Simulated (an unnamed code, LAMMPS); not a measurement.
# How settings change the result for amorphous Hg33S25Se8 (66 atoms)

Aim: see how far forces, energy and pressure of amorphous Hg33S25Se8 (66 atoms) move when the settings change, and what each change costs. A setting counts as converged where the r.m.s. difference of forces stays under 1 % of the r.m.s. force.

Calculated with the unnamed code; Kohn-Sham DFT, PBE, PAW (set soft_2), plane waves.

Most raw output is cut from this account.

**1. Starting point**

The cell holds 66 atoms: 33 Hg, 25 S and 8 Se. Its edges and angles: a = 12.034 Å, b = 12.034 Å, c = 12.034 Å, α = 90.0°, β = 90.0°, γ = 90.0°. 66 atoms (33 Hg, 25 S, 8 Se) placed at random at 7.67 g/cm³, melted at 2500 K for 10 ps at fixed volume with the Stillinger-Weber II-VI potential (Zhou et al., Phys. Rev. B 88, 085309 (2013)). Quenched from 2500 K to 500 K at 300 K/ps and fixed volume, held 5 ps, then minimised at fixed cell.

Before any run, some limits are plain. The quench rate of 300 K/ps far exceeds what a furnace or splat quench reaches, so expect more defects and frozen-in strain than in a real sample. The starting topology of bonds comes from the classical model, and needn't be the one that DFT or experiment would give. Only the Γ point is sampled, in a cell whose shortest periodic width is 12 Å. No spin–orbit coupling is included, so levels derived from the heavy atoms are approximate.

**2. How the cell was made**

A classical potential supplies the starting structure, since it reaches far longer times than DFT.

This step: classical MD, Stillinger-Weber II-VI potential (Zhou et al., Phys. Rev. B 88, 085309 (2013)) (LAMMPS 22 Jul 2025 - Update 4).

in.lmp reads:

```
# melt-quench of Hg33S25Se8
units metal
atom_style atomic
boundary p p p
region box block 0 12.0340 0 12.0340 0 12.0340
create_box 3 box
mass 1 200.5920   # Hg
mass 2 32.0600   # S
mass 3 78.9710   # Se
create_atoms 1 random 33 699039 NULL overlap 2.14 maxtry 2000
create_atoms 2 random 25 699046 NULL overlap 2.14 maxtry 2000
create_atoms 3 random 8 699053 NULL overlap 2.14 maxtry 2000
pair_style sw
pair_coeff * * CdTeZnSeHgS0.sw Hg S Se
neigh_modify delay 0 every 1 check yes
thermo_style custom step time temp pe press density
thermo_modify norm yes
timestep 0.001
thermo 100
min_style cg
minimize 1e-4 1e-4 200 2000
reset_timestep 0
velocity all create 2500 699040 mom yes dist gaussian
fix lim all nve/limit 0.05
fix lan all langevin 2500 2500 0.1 699041 zero yes
thermo 500
run 1000 post no
unfix lim
unfix lan
thermo 1666
fix md all nvt temp 2500 2500 0.1
run 10000 post no
unfix md
thermo 666
fix md all nvt temp 2500 500 0.1
run 6667 post no
unfix md
thermo 2500
fix md all nvt temp 500 500 0.1
run 5000 post no
unfix md
thermo 100
min_style cg
minimize 0 1e-3 2000 20000
write_dump all custom glass.dump id type xs ys zs modify sort id
```

The run is started by

```
$ lmp -in in.lmp -log none -nocite
```

**3. Plane-wave single point**

This run is the reference for what follows, at a cutoff of 420 eV.

input.yaml reads:

```yaml
crystal:
  lattice:
    - [12.034, 0.0, 0.0]
    - [0.0, 12.034, 0.0]
    - [0.0, 0.0, 12.034]
  atoms:
    - { symbol: Hg, position: [0.58747, 0.27832, 0.60484] }
    - { symbol: Hg, position: [0.28298, 0.40447, 0.77525] }
    - { symbol: Hg, position: [0.11319, 0.54977, 0.4898] }
    - { symbol: Hg, position: [0.24395, 0.36531, 0.23806] }
    - { symbol: Hg, position: [0.88454, 0.80795, 0.64783] }
    - { symbol: Hg, position: [0.69748, 0.12844, 0.84419] }
    - { symbol: Hg, position: [0.77475, 0.05373, 0.45904] }
    - { symbol: Hg, position: [0.58299, 0.16546, 0.27383] }
[... 54 atom lines left out ...]
    - { symbol: Se, position: [0.05228, 0.43939, 0.31533] }
    - { symbol: Se, position: [0.85086, 0.85041, 0.43371] }
    - { symbol: Se, position: [0.03691, 0.06851, 0.36314] }
    - { symbol: Se, position: [0.42853, 0.48041, 0.33043] }
kpoints:
  mp_grid: { grid: [1, 1, 1] }
hamiltonian:
  xc: pbe
scf:
  occupations: { method: gaussian, width: 0.05 }
output:
  forces: true
  stress: true
  populations: true
  dos:
    method: { smearing: { sigma: 0.1 } }
    de: 0.1
    projected: { site_lists: { Hg: [Hg], S: [S], Se: [Se] } }
  eigenvalues: true
  write_density: true
  write_potential: true
  volumetric_format: npy
  elf: true
```

The run is started by

```
$ dft run input.yaml --threads 4 --pin off --max-ram 8192MiB --backend cpu --events-out ev --progress --plain --runs-dir out
```

Run time: 44 s. Hardware: 4 threads of Arm Neoverse V2, shared host; peak memory 2.7 GiB; 2.8 min of CPU time.

The run gave:

```yaml
free_energy: -522134.6032 eV
free_energy_per_atom: -7911.1304 eV/atom
scf_cycles: 13
pressure: 1.245 GPa
r_m_s_force_component: 0.3906 eV/Å
longest_force: 1.248 eV/Å
fermi_energy: 8.46 eV
levels_partly_filled_by_over_2_per_cent: 2
spilling_of_the_projection: 0.007693
```

The r.m.s. force component of 0.39 eV/Å and the pressure of 1.2 GPa set the scale for the differences below.

**4. Support functions low**

With localised support functions most steps grow linearly with size, though the diagonalisation grows faster unless the density matrix is cut; this run measures error and cost at this size.

This step: Kohn-Sham DFT, PBE, PAW (set soft_2), localised support functions (low) (unnamed code).

input.yaml, the sections that differ from step 3:

```yaml
scf:
  occupations: { method: gaussian, width: 0.05 }
  eigensolver: { kind: { support_functions: { accuracy: low } } }
  max_iter: 150
output:
  forces: true
  stress: true
  populations: true
  dos:
    method: { smearing: { sigma: 0.15 } }
    de: 0.1
    projected: { site_lists: { Hg: [Hg], S: [S], Se: [Se] } }
  eigenvalues: true
# crystal, kpoints, hamiltonian: as in step 3
```

It took 3.1 min on 4 threads; peak memory 3.1 GiB.

The program notes that the band table was not solved further than the SCF left it, the correction for the support functions is uncertain and it switched symmetry off.

Keys that differ from the reference: support_functions.accuracy = "low" and scf.max_iter = 150.

Forces differ from the reference by 0.81 meV/Å r.m.s., 0.21 % of their size, well within a tolerance of 1 %; the energy by -1.5 meV/atom. It took 3.1 min and 16 cycles; the reference's time can't be set against it, since the two runs asked for unlike analyses.

**5. Cutoff 500 eV**

The basis is enlarged, to see how much basis error the reference still holds. It goes from 420 to 500 eV.

This step: Kohn-Sham DFT, PBE, PAW (set soft_2), plane waves (unnamed code).

input.yaml, the sections that differ from step 4:

```yaml
scf:
  occupations: { method: gaussian, width: 0.05 }
output:
  forces: true
  stress: true
  populations: true
  dos:
    method: { smearing: { sigma: 0.08 } }
    de: 0.1
    projected: { site_lists: { Hg: [Hg], S: [S], Se: [Se] } }
  eigenvalues: true
basis:
  ecutwfc: "500 eV"
# crystal, kpoints, hamiltonian: as in step 4
```

Wall time 46 s (4 threads); peak memory 3.4 GiB; 3 min of CPU time.

Forces differ from the reference by 0.19 meV/Å r.m.s., 0.049 % of their size, well within a tolerance of 1 %; the energy by -1.1 meV/atom.

**6. Functional revPBE**

This functional strengthens the gradient correction of exchange, which tends to weaken binding against PBE.

This step: Kohn-Sham DFT, revPBE, PAW (set soft_2), plane waves (unnamed code).

input.yaml, the sections that differ from step 5:

```yaml
hamiltonian:
  xc: revpbe
output:
  forces: true
  stress: true
  populations: intrinsic
  dos:
    method: { smearing: { sigma: 0.1 } }
    de: 0.1
    projected: { site_lists: { Hg: [Hg], S: [S], Se: [Se] } }
  eigenvalues: true
# crystal, kpoints, scf: as in step 5
# basis: removed
```

Elapsed: 39 s, on 4 threads; peak memory 2.7 GiB; 2.5 min of CPU time.

Forces differ from the reference by 18 meV/Å r.m.s., 4.6 % of their size; the pressure by +1.5 GPa.

**7. Accuracy high**

The program's preset is set to high. The cutoff stays at 420 eV, so this doesn't test the plane-wave basis.

This step: Kohn-Sham DFT, PBE, PAW (set soft_2), plane waves (unnamed code).

input.yaml, the sections that differ from step 6:

```yaml
hamiltonian:
  xc: pbe
output:
  forces: true
  stress: true
  populations: true
  dos:
    method: { smearing: { sigma: 0.15 } }
    de: 0.1
    projected: { site_lists: { Hg: [Hg], S: [S], Se: [Se] } }
  eigenvalues: true
accuracy: high
# crystal, kpoints, scf: as in step 6
```

Elapsed: 44 s, on 4 threads; peak memory 2.9 GiB; 2.9 min of CPU time.

Forces differ from the reference by 0.007 meV/Å r.m.s., 0.0018 % of their size, well within a tolerance of 1 %.

**8. Functional PBEsol**

PBEsol restores the gradient expansion of exchange for slowly varying densities and usually gives shorter bonds in solids than PBE.

This step: Kohn-Sham DFT, PBEsol, PAW (set soft_2), plane waves (unnamed code).

input.yaml, the sections that differ from step 7:

```yaml
hamiltonian:
  xc: pbesol
output:
  forces: true
  stress: true
  populations: intrinsic
  dos:
    method: { smearing: { sigma: 0.1 } }
    de: 0.1
    projected: { site_lists: { Hg: [Hg], S: [S], Se: [Se] } }
  eigenvalues: true
# crystal, kpoints, scf: as in step 7
# accuracy: removed
```

The job ended after 38 s (4 threads; peak memory 2.7 GiB; 2.5 min of CPU time).

Forces differ from the reference by 60 meV/Å r.m.s., 15 % of their size; the pressure by -3.2 GPa.

**9. Own harder PAW set (690 eV)**

Another set of potentials is tried, to see how much of the result hangs on them. Both sets freeze the same number of core electrons. Besides, the cutoff goes from 420 to 690 eV.

This step: Kohn-Sham DFT, PBE, PAW (dft set), plane waves (unnamed code).

input.yaml, the sections that differ from step 8:

```yaml
hamiltonian:
  xc: pbe
  pseudopotentials: { kind: paw, source: dft }
output:
  forces: true
  stress: true
  populations: true
  dos:
    method: { smearing: { sigma: 0.15 } }
    de: 0.1
    projected: { site_lists: { Hg: [Hg], S: [S], Se: [Se] } }
  eigenvalues: true
# crystal, kpoints, scf: as in step 8
```

It took 89 s on 4 threads; peak memory 5.5 GiB; 5.8 min of CPU time.

Keys that differ from the reference: hamiltonian.pseudopotentials.kind = "paw" and hamiltonian.pseudopotentials.source = "dft".

Forces differ from the reference by 1.5 meV/Å r.m.s., 0.39 % of their size. It took 89 s and 14 cycles; the reference's time can't be set against it, since the two runs asked for unlike analyses.

**10. Other settings**

Changed here: scf.occupations.method = "methfessel_paxton" and scf.occupations.width = 0.2.

This step: Kohn-Sham DFT, PBE, PAW (set soft_2), plane waves (unnamed code).

input.yaml, the sections that differ from step 9:

```yaml
hamiltonian:
  xc: pbe
scf:
  occupations: { method: methfessel_paxton, width: 0.2 }
output:
  forces: true
  stress: true
  populations: true
  dos:
    method: { smearing: { sigma: 0.08 } }
    de: 0.1
    projected: { site_lists: { Hg: [Hg], S: [S], Se: [Se] } }
  eigenvalues: true
# crystal, kpoints: as in step 9
```

Wall time 37 s (4 threads); peak memory 2.7 GiB; 2.4 min of CPU time.

Forces differ from the reference by 19 meV/Å r.m.s., 4.9 % of their size, over a tolerance of 1 %; the energy by +0.20 meV/atom.

**11. All settings compared**

Differences are against the plane-wave reference (Kohn-Sham DFT, PBE, PAW (set soft_2), plane waves), whose r.m.s. force component is 0.391 eV/Å. Energies are set beside the reference only for runs with its functional, potentials and electron count. The program adds a Pulay correction for the finite basis to its stress, so pressure follows the cutoff otherwise than in a code without one. Times are for 4 threads of Arm Neoverse V2, shared host. The reference's time includes ELF and grids, which some other runs skip.

| run | Δ force, r.m.s. (meV/Å) | share of r.m.s. force (%) | Δ energy (meV/atom) | Δ pressure (GPa) | cycles | time | host memory (GiB) |
| --- | --- | --- | --- | --- | --- | --- | --- |
| reference | - | - | - | - | 13 | 44 s | 2.7 |
| support functions low | 0.808 | 0.207 | -1.48 | 0.0126 | 16 | 3.1 min | 3.1 |
| cutoff 500 eV | 0.192 | 0.0493 | -1.05 | -0.0026 | 13 | 46 s | 3.4 |
| functional revPBE | 17.9 | 4.57 | - | 1.51 | 13 | 39 s | 2.7 |
| accuracy high | 0.007 | 0.0018 | 0 | 0 | 16 | 44 s | 2.9 |
| functional PBEsol | 60.0 | 15.4 | - | -3.24 | 13 | 38 s | 2.7 |
| own harder PAW set (690 eV) | 1.52 | 0.390 | - | 0.0186 | 14 | 89 s | 5.5 |
| scf.occupations.method = "methfessel_paxton" and scf.occupations.width = 0.2 | 19.2 | 4.91 | 0.198 | 8.0e-4 | 12 | 37 s | 2.7 |

**12. What the reference run shows**

The comparisons rest on this run, so its electronic structure is set out here.

Neighbours are counted within 3.02 Å (Hg-S), 3.08 Å (Hg-Se).

Length of the force by element and coordination:

| element | coordination | atoms | mean length of the force (eV/Å) | spread | least | most |
| --- | --- | --- | --- | --- | --- | --- |
| Hg | all | 33 | 0.567 | 0.233 | 0.0115 | 1.10 |
| Hg | 3 | 19 | 0.582 | 0.261 | 0.0115 | 1.10 |
| Hg | 4 | 14 | 0.546 | 0.188 | 0.211 | 0.902 |
| S | all | 25 | 0.756 | 0.217 | 0.433 | 1.25 |
| S | 1 | 1 | 0.618 | 0 | 0.618 | 0.618 |
| S | 2 | 2 | 0.702 | 0.107 | 0.594 | 0.809 |
| S | 3 | 11 | 0.878 | 0.188 | 0.652 | 1.25 |
| S | 4 | 10 | 0.651 | 0.216 | 0.433 | 1.08 |
| S | 5 | 1 | 0.703 | 0 | 0.703 | 0.703 |
| Se | all | 8 | 0.507 | 0.187 | 0.223 | 0.770 |
| Se | 3 | 3 | 0.606 | 0.156 | 0.397 | 0.770 |
| Se | 4 | 4 | 0.386 | 0.146 | 0.223 | 0.573 |
| Se | 5 | 1 | 0.692 | 0 | 0.692 | 0.692 |

States in the cell by windows of 1 eV, zero at the Fermi level; the larger projections on atomic orbitals stand beside the total:

| from (eV) | to (eV) | total | Hg d | S p | Hg s | Se p | S s |
| --- | --- | --- | --- | --- | --- | --- | --- |
| -14 | -13 | 24.1 | 1.1 | 0.1 | 2.2 | 0.1 | 10.6 |
| -13 | -12 | 34.0 | 1.9 | 0.5 | 1.8 | 0.1 | 25.9 |
| -12 | -11 | 7.8 | 0.4 | 0.2 | 0.2 | 0.0 | 6.6 |
| -11 | -8 | 0.0 | 0.0 | 0.0 | 0.0 | 0.0 | 0.0 |
| -8 | -7 | 85.9 | 72.1 | 7.7 | 2.6 | 3.2 | 0.1 |
| -7 | -6 | 238.6 | 223.2 | 7.8 | 3.1 | 2.2 | 1.5 |
| -6 | -5 | 22.3 | 9.9 | 3.9 | 5.5 | 1.9 | 0.8 |
| -5 | -4 | 37.4 | 6.9 | 12.3 | 11.9 | 4.0 | 1.4 |
| -4 | -3 | 24.4 | 2.7 | 12.1 | 3.5 | 4.6 | 0.6 |
| -3 | -2 | 44.2 | 4.2 | 26.4 | 2.2 | 8.8 | 0.6 |
| -2 | -1 | 45.7 | 4.1 | 28.6 | 1.9 | 8.6 | 0.4 |
| -1 | 0 | 29.2 | 1.6 | 18.9 | 2.8 | 3.9 | 0.3 |
| 0 | 1 | 24.7 | 0.6 | 11.0 | 6.7 | 3.7 | 0.3 |
| 1 | 2 | 24.7 | 0.4 | 8.1 | 10.0 | 2.8 | 0.3 |
| 2 | 3 | 17.3 | 0.1 | 5.0 | 7.0 | 1.5 | 0.2 |
| 3 | 4 | 19.6 | 0.1 | 1.4 | 1.4 | 0.5 | 0.1 |
| 4 | 5 | 32.8 | 0.1 | 1.4 | 1.0 | 0.4 | 0.1 |

The stored curve holds about 594 of the 938 electrons; the rest, give or take the few that broadening carries across the Fermi level, lie in deeper levels below its range.

The levels nearest the highest filled one (over half full), pooled over k-points and spins:

| level less the highest filled one (eV) | occupation |
| --- | --- |
| -0.367 | 2 |
| -0.231 | 2 |
| -0.192 | 2 |
| -0.144 | 2 |
| -0.0707 | 1.99 |
| 0 | 1.52 |
| 0.0507 | 0.466 |
| 0.106 | 0.021 |
| 0.183 | 0 |
| 0.246 | 0 |
| 0.361 | 0 |
| 0.425 | 0 |

Electrostatic potential energy in the ac plane at fractional y = 0.850, with atoms of Hg and S and Se within 0.2 Å of it. With pseudopotentials it is smooth inside the atoms' cores, unlike the true potential.

Ten even steps from '0' (-36 eV) to '9' (13 eV), each cell a mean:
```
9999999998657899877889721126999999
9998899999888999999999852248999999
9998889999999999999999998889999999
9999999999999999999999999999999999
9888899999986568999999999899999999
8522479999841216999999987789999999
7222168999831215898889987788866788
7411378888874358863236899888510268
9877887534788899730003799997300058
9999973000279999840004899998633479
9999972000169999976467999999888899
9999986212589999999999999997667899
9999998878899999999999999975565689
9999999999999999999999999865776589
6668999999999999999999889975555688
0003799999999998778999889998778884
0001699999999985213799999999999972
0003799999999983111689999999999984
7668999999999986334799999999999998
8888999999999999888899999999999999
6324799999999998754689999999988999
3121599999999997200048999999888898
4112699999999996100037998888888998
8667899998777897410158852258999999
```
Columns run along a (12.0 Å; values clipped at the 3rd and 97th percentile), rows up along c (12.0 Å). Atoms in or near the plane, at fractional coordinates: Hg at (0.04, 0.31), Hg at (0.53, 0.06), Hg at (0.25, 0.57), S at (0.38, 0.74), S at (0.06, 0.09), S at (0.08, 0.72), Se at (0.85, 0.43).

[end of part 1 of 2]

[Logs are printed without paths, hosts, clocks, repeated set-up lines and the standing remarks that a program may print on its own settings, such as how far it seeks lower states.]

[Hosts, paths, dates, database ids (printed as entryN), source tags and the programs' standing remarks are cut or masked in the printed files.]
